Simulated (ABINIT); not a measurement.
# WS2 (Tungstenite): G0W0 with and without spin-orbit coupling, part 2 of 2

Wanted: the effect of spin-orbit coupling on the quasiparticle gap of WS2 (Tungstenite).

ABINIT 10.8.3; PBEsol and many-body steps on it, plane waves. Known limits of the many-body steps: not at the basis limit; screening head approximate; no spin-orbit coupling in some runs.

So far. Step 4 (Scalar-relativistic): The gap on the mesh goes from 1.32 eV to 1.85 eV, a correction of +0.52 eV. Step 5 (Empty states on the mesh, 4×4×4 mesh, 106 bands): On this mesh the gap is 1.279 eV.

## 6. Screening, 4×4×4 mesh, 98 bands, screening to 98 eV

This step: RPA screening on PBEsol with spin-orbit coupling, plane waves, norm-conserving pseudopotentials.

run.abi reads:

```
acell 3*1.0 Angstrom
rprim 
  1.579000000014 0.911636075086 6.163333333296
  -1.579000000014 0.911636075086 6.163333333296
  0.000000000000 -1.823272150090 6.163333333308
ntypat 2
znucl 74 16
natom 3
typat 1 2 2
xred 
  0.000000000000 0.000000000000 0.000000000000
  0.249700000000 0.249700000000 0.249700000000
  0.419000000000 0.419000000000 0.419000000000
pp_dirpath "pseudos"
pseudos "W.upf, S.upf"
ecut 31
nspinor 2
ngkpt 4 4 4
nshiftk 1
shiftk 0 0 0
kptopt 1
chksymbreak 0
istwfk *1
occopt 1
irdwfk 1
optdriver 3
nband 98
ecuteps 3.6
inclvkb 0
awtr 1
symchi 1
indata_prefix "in"
outdata_prefix "out"
tmpdata_prefix "tmp"
```

The run is started by

```sh
OMP_NUM_THREADS=1 mpirun -n 4 abinit run.abi > log
```

Numbers of over 12 decimals in the logs are rounded to 6 here.

The log of the run:

```text
.Version 10.8.3 of ABINIT. v10.8.2 released Aug 2026.

 Symmetries : space group R3 m (#160); Bravais hR (rhombohedral)
[... echo of the input left out ...]
== DATASET  1 ==================================================================
-   mpi_nproc: 4, omp_nthreads: 1 (-1 if OMP is not activated)

--- !DatasetInfo
iteration_state: {dtset: 1, }
dimensions: {natom: 3, nkpt: 13, mband: 98, nsppol: 1, nspinor: 2, nspden: 1, mpw: 2976, }
cutoff_energies: {ecut:  31.0, pawecutdg:  -1.0, }
electrons: {nelect:   2.60000000E+01, charge:   0.00000000E+00, occopt:   1.00000000E+00, tsmear:   1.00000000E-02, }

 SCREENING: Calculation of the susceptibility and dielectric matrices

 Based on a program developped by R.W. Godby, V. Olevano, G. Onida, and L. Reining.
 Incorporated in ABINIT by V. Olevano, G.-M. Rignanese, and M. Torrent.
.Using double precision arithmetic ; gwpc =  8

[... cell and pseudopotentials left out ...]
--------------------------------------------------------------------------------

 ==== K-mesh for the wavefunctions ====
 Number of points in the irreducible wedge :    13
[... list of points left out ...]
 Together with  6 symmetry operations and time-reversal symmetry
 yields    64 points in the full Brillouin Zone.

 ==== Q-mesh for the screening function ====
 Number of points in the irreducible wedge :    13
[... list of points left out ...]
 Together with  6 symmetry operations and time-reversal symmetry
 yields    64 points in the full Brillouin Zone.

 setmesh: FFT mesh size selected  =    45x   45x   45
          total number of points  =        91125

 vcoul_init : cutoff-mode = AUXILIARY_FUNCTION
 q-points for optical limit:   1
     1)      0.000010    0.000020    0.000030

- screening: taking advantage of time-reversal symmetry
- Maximum band index for partially occupied states nbvw = 26
- Remaining bands to be divided among processors   nbcw = 72
- Number of bands treated by each node ~18

 Number of electrons calculated from density =   26.0000; Expected =   26.0000
 average of density, n =  0.072378
 r_s =    1.4886
 omega_plasma =   25.9513 [eV]

 calculating chi0 at frequencies [eV] :
  1    0.000000E+00    0.000000E+00
  2    0.000000E+00    2.595128E+01

--------------------------------------------------------------------------------
  q-point number  1        q = ( 0.000000, 0.000000, 0.000000) [r.l.u.]
--------------------------------------------------------------------------------
[... chi0 elements left out ...]
 For q-point:  0.000010 0.000020 0.000030
  dielectric constant =  11.0483
  dielectric constant without local fields =  12.8414

  Average fulfillment of the sum rule on Im[epsilon] for q-point    1 :     59.95  [%]
[... wings left out ...]
  q-point number  2        q = ( 0.250000, 0.000000, 0.000000) [r.l.u.]
--------------------------------------------------------------------------------
[... chi0 elements left out ...]
  Average fulfillment of the sum rule on Im[epsilon] for q-point    2 :     72.03  [%]

 [... 11 further q-points ...]
```

Elapsed: 13 min, on 4 MPI ranks of Arm Neoverse V2, shared host; peak memory 6.9 GiB; 51 min of CPU time.

This step gave:

| Quantity | Value |
| --- | --- |
| ε∞ with local fields, on this mesh, along the program's q direction | 11.05 |
| the same without local fields | 12.84 |
| plasma frequency | 25.95 eV |
| plane waves in the screening matrix | 129 |

## 7. With spin-orbit coupling

This step: G0W0 on PBEsol with spin-orbit coupling, plane waves, norm-conserving pseudopotentials.

run.abi, as its differences from that of step 6:

```diff
@@ -25,8 +25,19 @@
 irdwfk 1
-optdriver 3
+optdriver 4
 nband 98
+gwcalctyp 0
+ecutsigx 31
+symsigma 0
+nkptgw 3
+kptgw 
+  0.5000000000 0.5000000000 0.5000000000
+  0.2500000000 0.0000000000 0.0000000000
+  0.0000000000 0.0000000000 0.0000000000
+bdgw 
+  23 30
+  24 29
+  23 30
 ecuteps 3.6
-inclvkb 0
-awtr 1
-symchi 1
+irdscr 1
+ppmodel 1
 indata_prefix "in"
```

The log of the run:

```text
.Version 10.8.3 of ABINIT. v10.8.2 released Aug 2026.

 Symmetries : space group R3 m (#160); Bravais hR (rhombohedral)
[... echo of the input left out ...]
== DATASET  1 ==================================================================
-   mpi_nproc: 4, omp_nthreads: 1 (-1 if OMP is not activated)

--- !DatasetInfo
iteration_state: {dtset: 1, }
dimensions: {natom: 3, nkpt: 13, mband: 98, nsppol: 1, nspinor: 2, nspden: 1, mpw: 2976, }
cutoff_energies: {ecut:  31.0, pawecutdg:  -1.0, }
electrons: {nelect:   2.60000000E+01, charge:   0.00000000E+00, occopt:   1.00000000E+00, tsmear:   1.00000000E-02, }

 SIGMA: Calculation of the GW corrections

 Based on a program developped by R.W. Godby, V. Olevano, G. Onida, and L. Reining.
 Incorporated in ABINIT by V. Olevano, G.-M. Rignanese, and M. Torrent.
.Using double precision arithmetic ; gwpc =  8

[... cell and pseudopotentials left out ...]
--------------------------------------------------------------------------------

 ==== K-mesh for the wavefunctions ====
 Number of points in the irreducible wedge :    13
[... list of points left out ...]
 Together with  6 symmetry operations and time-reversal symmetry
 yields    64 points in the full Brillouin Zone.

 ==== Q-mesh for screening function ====
 Number of points in the irreducible wedge :    13
[... list of points left out ...]
 Together with  6 symmetry operations and time-reversal symmetry
 yields    64 points in the full Brillouin Zone.

 vcoul_init : cutoff-mode = AUXILIARY_FUNCTION
 q-points for optical limit:   1
     1)      0.000010    0.000020    0.000030
 setmesh: FFT mesh size selected  =    64x   64x   64
          total number of points  =       262144

 Number of electrons calculated from density =   26.0000; Expected =   26.0000
[...]
number of plane-waves for wavefunctions          2963
 number of bands                                    98
 number of q-points in IBZ                          13
 number of frequencies                               2
 number of real frequencies                          1
 number of imag frequencies                          1

 matrix elements of self-energy operator (all in [eV])

 Perturbative Calculation

--- !SelfEnergy_ee
iteration_state: {dtset: 1, }
kpoint     : [   0.500,    0.500,    0.500, ]
spin       : 1
KS_gap     :    2.186
QP_gap     :    2.671
Delta_QP_KS:    0.485
data: !SigmaeeData |
     Band     E0 <VxcDFT>   SigX SigC(E0)      Z dSigC/dE  Sig(E)    E-E0       E
       23   7.308 -15.349 -17.469   2.330   0.790  -0.265 -15.183   0.166   7.475
       24   7.308 -15.349 -17.469   2.330   0.790  -0.265 -15.183   0.166   7.475
       25   9.484 -15.516 -16.317   1.282   0.792  -0.263 -15.135   0.381   9.865
[...]
--- !SelfEnergy_ee
iteration_state: {dtset: 1, }
kpoint     : [   0.250,    0.000,    0.000, ]
spin       : 1
KS_gap     :    2.893
QP_gap     :    3.567
Delta_QP_KS:    0.673
data: !SigmaeeData |
     Band     E0 <VxcDFT>   SigX SigC(E0)      Z dSigC/dE  Sig(E)    E-E0       E
[...]
--- !SelfEnergy_ee
iteration_state: {dtset: 1, }
kpoint     : [   0.000,    0.000,    0.000, ]
spin       : 1
KS_gap     :    3.304
QP_gap     :    4.044
Delta_QP_KS:    0.740
data: !SigmaeeData |
     Band     E0 <VxcDFT>   SigX SigC(E0)      Z dSigC/dE  Sig(E)    E-E0       E
[...]
29  11.666 -15.020 -10.516  -3.326   0.792  -0.263 -14.087   0.934  12.600
       30  11.666 -15.020 -10.514  -3.327   0.792  -0.263 -14.087   0.934  12.600

== END DATASET(S) ==============================================================
================================================================================

 -outvars: echo values of variables after computation  --------
           etotal      0.0000000000E+00
            nband          98
             nkpt          13
          spgroup         160
 [... the other variables as echoed above ...]

 Calculation completed.
```

Elapsed: 5.2 min, on 4 MPI ranks; peak memory 4.4 GiB.

Numbers from this step:

```yaml
g0w0_gap_on_the_points_computed: 1.796 eV
starting_gap_on_the_mesh: 1.279 eV
k_of_the_valence_top: 0.5, 0.5, 0.5
k_of_the_conduction_bottom: 0.25, 0, 0
z_at_the_valence_top: 0.792
z_at_the_conduction_bottom: 0.799
least_direct_g0w0_gap_on_the_computed_points: 2.67 eV
```

Against G0W0 in ABINIT (4×4×4 mesh, 49 bands, screening to 98 eV, Godby-Needs plasmon pole), the gap moves by −0.050 eV.

## 8. The runs together

Times are wall times on 4 MPI ranks of Arm Neoverse V2, shared host, good to a factor of about two. A run's time includes the screening step that it read.

```tsv
run	mesh	bands	screening cutoff (eV)	DFT gap (eV)	gap on the mesh (eV)	direct (eV)	ε∞ used	time
scalar-relativistic	4×4×4	49	98	1.324	1.846	2.876	10.96	78 s
with spin-orbit coupling	4×4×4	98	98	1.279	1.796	2.670	11.05	18 min
```

## 9. Results

- scalar-relativistic: 1.846 eV
- with spin-orbit coupling: 1.796 eV
- known limits: not at the basis limit; screening head approximate; no spin-orbit coupling in some runs

What this shows: With spin-orbit coupling: −0.050 eV against scalar-relativistic, −0.044 eV of it in the start. Bands and cutoff are finite, so the gap is not at the basis limit. The miss can reach some tenths of an eV and take either sign; the mesh is an error of its own. In the G0W0 runs levels were corrected at 3 k points alone, so a gap called «on the mesh» is the least over those, and an edge elsewhere would be missed. The long-wavelength limit of the screening leaves out the non-local commutator, which shifts ε∞.

[Paths, hosts, dates, memory and timing lines, banners, echoed tables and standing remarks are left out of the program output.]

[Logs are printed without paths, hosts, clocks, repeated set-up lines and the standing remarks that a program may print on its own settings, such as how far it seeks lower states.]

[Runs of the session that timed out or met a known fault of the program may be left out.]

[Hosts, paths, dates, database ids (printed as entryN), source tags and the programs' standing remarks are cut or masked in the printed files.]

[G0W0 gaps are taken among the corrected bands and points alone; a level outside them can change the order at an edge.]

[Where the unnamed code stands beside ABINIT at settings called matched, ABINIT's density can come from a denser mesh and the files from another edition; pairs whose starting gaps differed by over 0.03 eV were left out, so agreement reads better than it is.]
